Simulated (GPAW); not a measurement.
## A GW chain in GPAW: NaHO (R3m)

Symmetry: R3m, No. 160, trigonal system. Conventional cell: a = 3.811 Å, b = 3.811 Å, c = 7.622 Å, α = 90.00°, β = 90.00°, γ = 120.00°. Nearest to Na lie 3 H at 2.26 Å and 6 O at 2.44 to 2.65 Å. Nearest to H lie 1 O at 0.97 Å and 3 Na at 2.26 Å. Nearest to O lie 1 H at 0.97 Å and 6 Na at 2.44 to 2.65 Å. Farther neighbours and most contacts between anions are not listed.

```xyz
3
Lattice="1.9057 1.1002 2.5405 -1.9057 1.1002 2.5405 0.0000 -2.2005 2.5405" Properties=species:S:1:pos:R:3 pbc="T T T"
Na    0.0000    0.0000    0.1069
H     0.0000    0.0000    4.6743
O     0.0000    0.0000    3.7031
```

```
method               : DFT, LDA, plane waves, PAW (and 1 further level or step)
program              : GPAW 26.7.0
settings of one run  : cutoff 600 eV, GPAW PAW setups 1.2.1 data release, 4×4×4 k-mesh, nbands 82
cost                 : 4 runs, 25 s in all on 4 MPI ranks of Arm Neoverse V2, shared host (the runs of this entry)
notes                : The cell and positions are those that the Materials Project relaxed with its own functionals (PBE, PBE+U or r2SCAN), kept fixed. Bands and cutoff are finite, so the gap is not at the basis limit. The miss can reach some tenths of an eV and take either sign; the mesh is an error of its own. The 4×4×4 mesh is coarse for this cell, which bears on the long-range parts of exchange and screening.
LDA gap              : 3.08 eV, direct
G0W0 gap on the mesh : 5.85 eV
GW settings          : 4×4×4 mesh, 72 bands, screening to 100 eV, Godby-Needs plasmon pole
known limits         : not at the basis limit; coarse k mesh
```

G0W0 moves the gap on the mesh from 3.08 eV to 5.85 eV (+2.77 eV), with Z of 0.79 and 0.86 at the edges. Only 1 of the mesh's irreducible points was corrected, so a valley elsewhere could overtake.

[Paths, hosts, dates, memory and timing lines, banners, echoed tables and standing remarks are left out of the program output.]

[Logs are printed without paths, hosts, clocks, repeated set-up lines and the standing remarks that a program may print on its own settings, such as how far it seeks lower states.]

[Runs of the session that timed out or met a known fault of the program may be left out.]

[Hosts, paths, dates, database ids (printed as entryN), source tags and the programs' standing remarks are cut or masked in the printed files.]
